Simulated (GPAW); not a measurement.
**Ga2S3 (Cc): changed settings of a GW run in GPAW**

What do changed inputs do to GW on Ga2S3 (Cc)?

Method: LDA and many-body steps on it, plane waves, in GPAW 26.7.0.

### Step 1. The structure

It takes space group Cc (No. 9, monoclinic). Conventional cell: a = 11.107 Å, b = 6.395 Å, c = 7.021 Å, α = 90.00°, β = 121.17°, γ = 90.00°. Nearest to Ga lie 4 S at 2.19 to 2.33 Å. Nearest to Ga lie 4 S at 2.20 to 2.32 Å. Nearest to S lie 2 Ga at 2.19 to 2.20 Å. Nearest to S lie 3 Ga at 2.31 to 2.32 Å. S has 3 Ga at 2.31 to 2.33 Å nearest. Farther neighbours and most contacts between anions are not listed.

As a file:

```cif
data_structure
_symmetry_space_group_name_H-M 'P 1'
_symmetry_Int_Tables_number 1
_cell_length_a 6.4082
_cell_length_b 6.4082
_cell_length_c 7.0210
_cell_angle_alpha 116.650
_cell_angle_beta 116.650
_cell_angle_gamma 59.863
_cell_volume 213.35
loop_
_atom_site_label
_atom_site_type_symbol
_atom_site_fract_x
_atom_site_fract_y
_atom_site_fract_z
_atom_site_occupancy
Ga1 Ga 0.63979 0.44447 0.12512 1
Ga2 Ga 0.44447 0.63979 0.62512 1
Ga3 Ga 0.26820 0.13232 0.11559 1
Ga4 Ga 0.13232 0.26820 0.61559 1
S5 S 0.90890 0.08110 0.98380 1
S6 S 0.08110 0.90890 0.48380 1
S7 S 0.43030 0.24530 0.49990 1
S8 S 0.24530 0.43030 0.99990 1
S9 S 0.59010 0.75810 0.00840 1
S10 S 0.75810 0.59010 0.50840 1
```

The cell and positions come from the Crystallography Open Database and are kept as given unless a step says otherwise.

### Step 2. Base

This step: GPAW 26.7.0; G0W0 on LDA, plane waves, PAW.

G0W0 replaces the xc potential by the self-energy, built once from these orbitals. Only a window of levels is corrected, while the sums run over the empty bands that the input names.

File run.py:

```python
import json
import numpy as np
from gpaw.mpi import world
from gpaw.response.g0w0 import G0W0

gw = G0W0('full.gpw',
    filename='gw',
    kpts=[0],
    bands=(22, 26),
    ecut=39,
    nbands=117,
    integrate_gamma='WS',
    ppa=True)
gw.calculate()
res = {mode: {k: v for k, v in r.items() if k != 'sigma_eskwn'}
       for mode, r in gw.all_results.items()}

if world.rank == 0:
    with open('result.json', 'w') as f:
        json.dump(res, f, default=lambda x: x.tolist())
```

The run is started by

```sh
> mpirun -n 8 gpaw python run.py
```

Numbers of over 12 decimals in the logs are rounded to 6 here.

What it wrote:

```text
Using integrator: PointIntegrator
FrequencyGridDescriptor(from 0.000+0.000j to 0.000+27.211j eV, 2 points)
Nonperiodic BCs:  [False False False]
Using integrator: PointIntegrator
FrequencyGridDescriptor(from 0.000+0.000j to 0.000+27.211j eV, 2 points)
Nonperiodic BCs:  [False False False]
  ___  _ _ _
 |   || | | |
 | | || | | |
 |__ ||_____|
 |___|

BZ k-points: Symmetries present (total): 1

  [... matrices ...]
32 k-points: 4 x 4 x 2 Monkhorst-Pack grid + [1/8,1/8,1/4]
20 k-points in the irreducible part of the Brillouin zone
       k-points in crystal coordinates                weights
   0:     0.00000000    0.00000000    0.00000000          1/32
   1:     0.00000000    0.00000000    0.50000000          1/32
   2:     0.00000000    0.25000000    0.00000000          2/32
   3:     0.00000000    0.25000000    0.50000000          2/32
   4:     0.00000000    0.50000000    0.00000000          1/32
   5:     0.00000000    0.50000000    0.50000000          1/32
   6:     0.25000000   -0.25000000    0.00000000          2/32
   7:     0.25000000   -0.25000000    0.50000000          2/32
   8:     0.25000000    0.00000000    0.00000000          2/32
   9:     0.25000000    0.00000000    0.50000000          2/32
          ...
  19:     0.50000000    0.50000000    0.50000000          1/32

Distributing spins, k-points and bands (1 x 1 x 4) over 8 processes
Number of blocks: 1

Quasi particle states:
k-points (IBZ indices): [0]
Band range: (22, 26)
  [... matrices ...]
Computational parameters:
Plane wave cut-off: 39 eV
Number of bands: 117
Coulomb cutoff: None
Broadening: 0.1 eV

fxc modes: GW
Kernel: RPA
Using Godby-Needs plasmon-pole approximation:
  Fitting energy: i*E0, E0 = 1.000 Hartree
Summing all q:

Calculating screened Coulomb potential
No Coulomb truncation
FrequencyGridDescriptor(from 0.000+0.000j to 0.000+27.211j eV, 2 points)
Removing empty qpoint cache files...

Calculating chi0 body with:
    Ground state adapter containing:
    Number of spins: 1
    Number of kpoints: 32
    Number of irreducible kpoints: 20
    Number of completely occupied states: 24
    Number of partially occupied states: 24
    Occupied states memory: 13.125 M / cpu

    Linear response parametrization:
    q_c: [0.0, 0.0, 0.0]
    Number of frequency points: 2
    Planewave cutoff: 39.0
    Number of bands: 117
    Number of planewaves: 121
    Broadening (eta): 1e-06
    comm.size: 8
    kncomm.size: 8
    blockcomm.size: 1

    Memory estimate of potentially large arrays:
        chi0_wGG: 0.446808 M / cpu
Integrating chi0 body.

Symmetries of q_c:
    Direct symmetries (Uq -> q): 1
    Indirect symmetries (TUq -> q): 1
In total 2 allowed symmetries.

  [... matrices ...]
20 groups of equivalent kpoints. 37.5% reduction.

Integral kind: response function
Integrating chi0 head and wings.

Symmetries of q_c:
    Direct symmetries (Uq -> q): 1
    Indirect symmetries (TUq -> q): 1
In total 2 allowed symmetries.

  [... matrices ...]
20 groups of equivalent kpoints. 37.5% reduction.

Integral kind: response function wings

Calculating chi0 body with:
    Ground state adapter containing:
    Number of spins: 1
    Number of kpoints: 32
    Number of irreducible kpoints: 20
    Number of completely occupied states: 24
    Number of partially occupied states: 24
    Occupied states memory: 13.125 M / cpu

    Linear response parametrization:
[... the further q-points ...]

Results:
f:      Occupation numbers
eps:     KS-eigenvalues [eV]
vxc:     KS vxc [eV]
exx:     Exact exchange [eV]
sigma:   Self-energies [eV]
dsigma:  Self-energy derivatives
Z:       Renormalization factors
qp:      QP-energies [eV]

k-point 0 (0): (0.000, 0.000, 0.000)                GW
band       f     eps     vxc     exx   sigma  dsigma       Z      qp
                                                                   GW
  22   1.000   3.353 -15.852 -18.437   2.629  -0.272   0.786   3.387
  23   1.000   3.888 -15.569 -18.304   2.745  -0.276   0.784   3.896
  24   0.000   5.583 -15.075 -10.464  -2.808  -0.232   0.811   7.046
  25   0.000   6.113 -14.390  -9.709  -2.828  -0.234   0.810   7.613
```

The job ended after 6.2 min (8 MPI ranks of Arm Neoverse V2, shared host; peak memory 2.9 GiB).

Numbers from this step:

* G0W0 gap on the points computed: 3.150 eV
* least direct G0W0 gap on the computed points: 3.150 eV
* Z at the valence top: 0.7839
* Z at the conduction bottom: 0.8114
* starting gap on the mesh: 1.695 eV
* k of the valence top: 0, 0, 0
* k of the conduction bottom: 0, 0, 0

The gap on the mesh goes from 1.69 eV to 3.15 eV, a correction of +1.46 eV.

### Step 3. Treatment of q = 0

Edit run.py of step 2 so:

```diff
@@ -9,5 +9,5 @@
     bands=(22, 26),
-    ecut=39,
-    nbands=117,
-    integrate_gamma='WS',
+    ecut=52,
+    nbands=181,
+    integrate_gamma='reciprocal',
     ppa=True)
```

The run is started by

```sh
> mpirun -n 8 gpaw python run.py
```

What it wrote:

```text
Using integrator: PointIntegrator
FrequencyGridDescriptor(from 0.000+0.000j to 0.000+27.211j eV, 2 points)
Nonperiodic BCs:  [False False False]
Using integrator: PointIntegrator
FrequencyGridDescriptor(from 0.000+0.000j to 0.000+27.211j eV, 2 points)
Nonperiodic BCs:  [False False False]
  ___  _ _ _
 |   || | | |
 | | || | | |
 |__ ||_____|
 |___|

BZ k-points: Symmetries present (total): 1

  [... matrices ...]
32 k-points: 4 x 4 x 2 Monkhorst-Pack grid + [1/8,1/8,1/4]
20 k-points in the irreducible part of the Brillouin zone
       k-points in crystal coordinates                weights
   0:     0.00000000    0.00000000    0.00000000          1/32
   1:     0.00000000    0.00000000    0.50000000          1/32
   2:     0.00000000    0.25000000    0.00000000          2/32
[...]
9:     0.25000000    0.00000000    0.50000000          2/32
          ...
  19:     0.50000000    0.50000000    0.50000000          1/32

Distributing spins, k-points and bands (1 x 1 x 4) over 8 processes
Number of blocks: 1

Quasi particle states:
k-points (IBZ indices): [0]
Band range: (22, 26)
  [... matrices ...]
Computational parameters:
Plane wave cut-off: 52 eV
Number of bands: 181
Coulomb cutoff: None
Broadening: 0.1 eV

fxc modes: GW
Kernel: RPA
Using Godby-Needs plasmon-pole approximation:
  Fitting energy: i*E0, E0 = 1.000 Hartree
Summing all q:

Calculating screened Coulomb potential
No Coulomb truncation
FrequencyGridDescriptor(from 0.000+0.000j to 0.000+27.211j eV, 2 points)
Removing empty qpoint cache files...

Calculating chi0 body with:
    Ground state adapter containing:
    Number of spins: 1
    Number of kpoints: 32
    Number of irreducible kpoints: 20
    Number of completely occupied states: 24
    Number of partially occupied states: 24
    Occupied states memory: 13.125 M / cpu

    Linear response parametrization:
    q_c: [0.0, 0.0, 0.0]
    Number of frequency points: 2
    Planewave cutoff: 52.0
    Number of bands: 181
    Number of planewaves: 185
    Broadening (eta): 1e-06
    comm.size: 8
    kncomm.size: 8
    blockcomm.size: 1

    Memory estimate of potentially large arrays:
        chi0_wGG: 1.044464 M / cpu
Integrating chi0 body.

Symmetries of q_c:
    Direct symmetries (Uq -> q): 1
    Indirect symmetries (TUq -> q): 1
In total 2 allowed symmetries.

  [... matrices ...]
20 groups of equivalent kpoints. 37.5% reduction.

Integral kind: response function
Integrating chi0 head and wings.

Symmetries of q_c:
    Direct symmetries (Uq -> q): 1
    Indirect symmetries (TUq -> q): 1
In total 2 allowed symmetries.

  [... matrices ...]
20 groups of equivalent kpoints. 37.5% reduction.

Integral kind: response function wings

Calculating chi0 body with:
    Ground state adapter containing:
    Number of spins: 1
    Number of kpoints: 32
    Number of irreducible kpoints: 20
    Number of completely occupied states: 24
    Number of partially occupied states: 24
    Occupied states memory: 13.125 M / cpu

    Linear response parametrization:
[... the further q-points ...]

Results:
f:      Occupation numbers
eps:     KS-eigenvalues [eV]
vxc:     KS vxc [eV]
exx:     Exact exchange [eV]
sigma:   Self-energies [eV]
dsigma:  Self-energy derivatives
Z:       Renormalization factors
qp:      QP-energies [eV]

k-point 0 (0): (0.000, 0.000, 0.000)                GW
band       f     eps     vxc     exx   sigma  dsigma       Z      qp
                                                                   GW
  22   1.000   3.353 -15.852 -18.437   2.284  -0.274   0.785   3.116
  23   1.000   3.888 -15.569 -18.304   2.411  -0.278   0.783   3.635
  24   0.000   5.583 -15.075 -10.464  -2.907  -0.235   0.810   6.963
  25   0.000   6.113 -14.390  -9.709  -2.952  -0.236   0.809   7.512
```

Elapsed: 2.3 min, on 8 MPI ranks; peak memory 3.3 GiB.

Numbers from this step:

| Property | Result |
| --- | --- |
| G0W0 gap on the points computed | 3.329 eV |
| least direct G0W0 gap on the computed points | 3.329 eV |
| Z at the valence top | 0.7827 |
| Z at the conduction bottom | 0.8097 |
| starting gap on the mesh | 1.695 eV |
| k of the valence top | 0, 0, 0 |
| k of the conduction bottom | 0, 0, 0 |

Against G0W0 in GPAW (4×4×2 mesh, 117 bands, screening to 39 eV, Godby-Needs plasmon pole), the gap moves by +0.178 eV.

### Step 4. Point outside the list

Edit run.py of step 3 so:

```diff
@@ -7,3 +7,3 @@
     filename='gw',
-    kpts=[0],
+    kpts=[25],
     bands=(22, 26),
@@ -11,3 +11,3 @@
     nbands=181,
-    integrate_gamma='reciprocal',
+    integrate_gamma='WS',
     ppa=True)
```

The run is started by

```sh
> mpirun -n 8 gpaw python run.py
```

What it wrote:

```text
Using integrator: PointIntegrator
FrequencyGridDescriptor(from 0.000+0.000j to 0.000+27.211j eV, 2 points)
Nonperiodic BCs:  [False False False]
Using integrator: PointIntegrator
FrequencyGridDescriptor(from 0.000+0.000j to 0.000+27.211j eV, 2 points)
Nonperiodic BCs:  [False False False]
  ___  _ _ _
 |   || | | |
 | | || | | |
 |__ ||_____|
 |___|

--- the script ended with ---
IndexError: index 25 is out of bounds for axis 0 with size 20
```

It took 12 s on 8 MPI ranks; peak memory 1.5 GiB.

The run stopped with an error after 12 s.

The program's words: IndexError: index 25 is out of bounds for axis 0 with size 20

The fault put into this input: point outside the list.

### Step 5. Side by side

Times are wall times on 8 MPI ranks of Arm Neoverse V2, shared host, good to a factor of about two.

```csv
run,mesh,bands,screening cutoff (eV),DFT gap (eV),gap on the mesh (eV),direct (eV),time
base,4×4×2,117,39,1.695,3.150,3.150,6.2 min
treatment of q = 0,4×4×2,181,52,1.695,3.329,3.329,2.3 min
```

### Step 6. Results

```yaml
base: 3.150 eV
treatment_of_q_0: 3.329 eV
known_limits: not at the basis limit; no spin-orbit coupling; coarse k mesh
```

**Reading.** Treatment of q = 0: +0.178 eV against base (keys changed: ecut_chi, nbands and integrate_gamma; the shift is their joint effect). Bands and cutoff are finite, so the gap is not at the basis limit. The miss can reach some tenths of an eV and take either sign; the mesh is an error of its own. These stock PAW sets were not made for GW; the filled d or f shell of Ga lies in the frozen core, which bears on start and correction. In the G0W0 runs levels were corrected at 1 k point alone, so a gap called «on the mesh» is the least over those, and an edge elsewhere would be missed. The 4×4×2 mesh is coarse for this cell, which bears on the long-range parts of exchange and screening. The many-body steps are scalar-relativistic: spin-orbit coupling is not in them.

[Paths, hosts, dates, memory and timing lines, banners, echoed tables and standing remarks are left out of the program output.]

[Logs are printed without paths, hosts, clocks, repeated set-up lines and the standing remarks that a program may print on its own settings, such as how far it seeks lower states.]

[Runs of the session that timed out or met a known fault of the program may be left out.]

[Hosts, paths, dates, database ids (printed as entryN), source tags and the programs' standing remarks are cut or masked in the printed files.]
